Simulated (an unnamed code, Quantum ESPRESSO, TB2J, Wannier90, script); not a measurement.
# Mn3Pd: exchange couplings from Wannier functions, part 2 of 2

How far can couplings from a Wannier model of Mn3Pd be trusted?

Quantum ESPRESSO, Wannier90 and TB2J, beside the unnamed code; PBE, plane waves, collinear spins.

So far. Step 2 (Collinear state): The run ends ferromagnetic, in the typed pattern.

In doubt: a PseudoDojo file used here is known to give poor structures and forces (step 7), which bears on pressures, cells, forces and phonons; warnings of the run leave room for a lower electronic state (step 8), so energies may not be the lowest and differences between runs may mislead.

### 7. Couplings by TB2J, mesh 7×7×7

TB2J builds Green's functions from the two spin models and rotates the on-site exchange splitting of each magnetic atom.

Launch:

```console
$ OMP_NUM_THREADS=1 wann2J.py --posfile POSCAR --efermi 16.5471 --kmesh 7 7 7 --elements Mn --prefix_up w_up --prefix_down w_dn --emin -9.2 --nz 60 --rcut 8 --np 1 --output_path TB2J_results > tb2j.out
```

Numbers of over 12 decimals in the logs are rounded to 6 here.

Output:

```text
TB2J version 0.9.22
Copyright (C) 2018-2026  TB2J group.
This software is distributed with the 2-Clause BSD License, without any warranty. For more details, see the LICENSE file delivered with this software.
Reading atomic structure from file ./POSCAR.
Reading Wannier90 hamiltonian: spin up.
Reading Wannier90 hamiltonian: spin down.
Starting to calculate exchange.
Using CPU for calculation.
starting to prepare eigenvalues and eigenvectors for 343 k-points...
Finished preparing eigenvalues and eigenvectors.
starting to prepare eigenvalues and eigenvectors for 343 k-points...
Finished preparing eigenvalues and eigenvectors.
A gap is found at -8.549465, set emin to it.
Green's function Calculation started.
All calculation finished. The results are in TB2J_results directory.
```

exchange.out, its first lines:

```text
==========================================================================================
Information:
Exchange parameters generated by TB2J 0.9.22
 Input from collinear Wannier90 data.
 Tight binding data from ./.
 Prefix of wannier function files:w_up and w_dn.
Warning: Please check if the noise level of Wannier function Hamiltonian to make sure it is much smaller than the exchange values.

Wannier90 WS interpolation: global ndegen Wigner-Seitz weights (scheme 1).

==========================================================================================
Cell (Angstrom):
3.85645500  0.00000000  0.00000000
0.00000000  3.85645500  0.00000000
0.00000000  0.00000000  3.85645500

==========================================================================================
Atoms:
(Note: charge and magmoms only count the wannier functions.)
Atom number        x             y             z       w_charge  w_magmom
Mn1             1.92822750    0.00000000    1.92822750    6.8725    3.7237
Mn2             0.00000000    1.92822750    1.92822750    6.8621    3.7201
Mn3             1.92822750    1.92822750    0.00000000    6.8728    3.7360
Pd1             0.00000000    0.00000000    0.00000000   10.3681    0.2330
Total                                                    30.9755   11.4128

==========================================================================================
Orbitals used in decomposition:
The name of the orbitals for the decomposition:
Mn1 : ['orb_1', 'orb_2', 'orb_3', 'orb_4', 'orb_5', 'orb_6', 'orb_7', 'orb_8', 'orb_9']
Mn2 : ['orb_1', 'orb_2', 'orb_3', 'orb_4', 'orb_5', 'orb_6', 'orb_7', 'orb_8', 'orb_9']
Mn3 : ['orb_1', 'orb_2', 'orb_3', 'orb_4', 'orb_5', 'orb_6', 'orb_7', 'orb_8', 'orb_9']

==========================================================================================
Exchange:
    i      j          R        J_iso(meV)          vector          distance(A)
----------------------------------------------------------------------------------------
   Mn2   Mn1   ( -1,   0,   0) -26.1303   (-1.928, -1.928,  0.000)  2.727
J_iso: -26.1303
Combined J tensor (meV) [J = Jiso*I + DMI_antisymmetric + Jani_symmetric]:
[[-26.13   0.     0.  ]
 [  0.   -26.13   0.  ]
 [  0.     0.   -26.13]]
----------------------------------------------------------------------------------------
   Mn2   Mn3   ( -1,   0,   0) -8.1565   (-1.928,  0.000, -1.928)  2.727
J_iso: -8.1565
Combined J tensor (meV) [J = Jiso*I + DMI_antisymmetric + Jani_symmetric]:
[[-8.156  0.     0.   ]
 [ 0.    -8.156  0.   ]
 [ 0.     0.    -8.156]]
----------------------------------------------------------------------------------------
   Mn2   Mn3   ( -1,   0,   1) -3.0135   (-1.928,  0.000,  1.928)  2.727
J_iso: -3.0135
Combined J tensor (meV) [J = Jiso*I + DMI_antisymmetric + Jani_symmetric]:
[[-3.013  0.     0.   ]
 [ 0.    -3.013  0.   ]
 [ 0.     0.    -3.013]]
----------------------------------------------------------------------------------------
   Mn2   Mn1   ( -1,   1,   0) -84.2908   (-1.928,  1.928,  0.000)  2.727
J_iso: -84.2908
```

### 8. The force theorem without a model

The same theorem can be summed over the plane-wave states with the whole exchange field, which needs no model and serves as the reference.

Contents of input.yaml:

```yaml
crystal:
  lattice:
    - [3.856455, 0.0, 0.0]
    - [0.0, 3.856455, 0.0]
    - [0.0, 0.0, 3.856455]
  atoms:
    - { symbol: Mn, position: [0.5, 0.0, 0.5], spin: 3.5 }
    - { symbol: Mn, position: [0.0, 0.5, 0.5], spin: 3.5 }
    - { symbol: Mn, position: [0.5, 0.5, 0.0], spin: 3.5 }
    - { symbol: Pd, position: [0.0, 0.0, 0.0] }
magnetization:
  spin_polarized: true
kpoints:
  mp_grid: { grid: [5, 5, 5] }
scf:
  occupations: { method: fermi_dirac, width: 0.1 }
  max_iter: 120
hamiltonian:
  xc: pbe
output:
  eigenstates:
    nscf_kmesh: { grid: [7, 7, 7] }
    top_band: c94
    exchange_couplings: { magnetic: [{ species: Mn }], moments: rigid }
```

Launch:

```console
$ dft run input.yaml --threads 2 --pin off --max-ram 5120MiB --backend cpu --events-out ev --progress --plain --runs-dir out
```

Output:

```text
Engine: dft, aarch64-unknown-linux-gnu
Pseudopotentials: kind: paw
Pseudopotential: Mn, paw, valence charge 15, recommended cutoff 420 eV (normal), Mn.paw
Pseudopotential: Pd, paw, valence charge 18, recommended cutoff 420 eV (normal), Pd.paw
Functional definition: PBE
  parameter kappa = 0.804
  parameter beta = 0.066725
  exchange = pbe_x(kappa = kappa, mu = beta*pi^2/3)
[...]
k-point 0 ↑: bands = [... 28 lower, 15.9643, 16.0209, 16.0209, 16.3024, 16.3024, 16.3024, 16.3752, 16.3752, ... 9 higher]
  k-point 1 ↑: bands = [... 28 lower, 15.3142, 15.3142, 15.7478, 15.7631, 15.9291, 16.0511, 16.0511, 16.3026, ... 9 higher]
  k-point 2 ↑: bands = [... 28 lower, 14.7224, 14.8366, 15.2261, 15.2398, 15.3890, 15.4179, 15.4179, 15.7570, ... 9 higher]
  k-point 9 ↓: bands = [... 28 lower, 16.6834, 17.3914, 17.3914, 17.6190, 18.9662, 18.9662, 19.0189, 19.0189, ... 9 higher]
[key lines of the parts left out:]
SCF converged after 15 iterations
Magnetization: 10.9093 μB (36.9546 up, 26.0454 down)
Free energy (F): -18668.386865 eV
Fermi energy:    16.421748 eV
```

It took 28 s on 2 threads; peak memory 0.5 GiB; 53 s of CPU time.

Both sets by shell (meV; means, or a range where the pairs of a shell differ clearly):

```csv
pair,distance (Å),pairs,TB2J,without a model
Mn-Mn,2.727,24,-117 to 88.9,-39.7
Mn-Mn,3.856,18,-3.83 to 61.3,-1.28 to 6.11
Mn-Mn,4.723,48,-31.1 to 13.4,0.664
Mn-Mn,5.454,36,-7.52 to 4.92,-3.61 to -2.39
Mn-Mn,6.098,48,-7.94 to 2.81,-0.203
Mn-Mn,6.680,24,-4.01 to 1.67,-1.51
Mn-Mn,7.215,96,-6.04 to 3.84,0.0638
```

### 9. Outcome

| Item | Value |
| --- | --- |
| J of Mn-Mn at 2.727 Å, TB2J (E = −Σ J e·e, ordered pairs) | -117 to 88.9 meV |
| J of Mn-Mn at 2.727 Å, without a model | -39.7 meV |
| r.m.s. difference over the listed pairs | 178 % of the reference |

What this shows: For the strongest shell of the reference, Mn-Mn at 2.727 Å, TB2J gives -117 to 88.9 meV and the sum without a model -39.7 meV; over all listed pairs the two differ by 178 % of the reference (r.m.s.). Bonds that the symmetry of this state makes equal differ in TB2J by up to 176 % of its largest coupling, so the Wannier model or TB2J's handling of it breaks the symmetry, and the couplings can't be used. TB2J takes the on-site part of the exchange splitting and leaves out spin-dependent hoppings, so its couplings hang on the Wannier functions; known faults of TB2J with misplaced Wannier centres can add to a miss. The reference is free of that choice, but its convergence in the mesh wasn't tested. Potentials (norm-conserving and PAW), meshes and smearings (0.05 and 0.1 eV) differ too, and the largest site moments are 3.67 and 3.44 μB. Summed over the listed shells with the signs of this state, the reference couplings are negative, so they speak against it. Pd carries a moment too, and its couplings are in neither set. Both rotate rigid moments at a frozen potential, which can miss size and sign. The typed state was kept; it was not shown to be the lowest, and a real sample may order otherwise.

[Logs and program files are shortened in this print: banners, set-up blocks, solver, clock and traceback lines can be left out without a mark of their own.]

[Logs are printed without paths, hosts, clocks, repeated set-up lines and the standing remarks that a program may print on its own settings, such as how far it seeks lower states.]

[Hosts, paths, dates, database ids (printed as entryN), source tags and the programs' standing remarks are cut or masked in the printed files.]

[Where a cell is said to come from a database of computed structures, the database is the Materials Project.]

[Lattice constants of own cells that a recipe calls measured were typed without a cited source.]

[This study's Quantum ESPRESSO runs used version 7.5.]
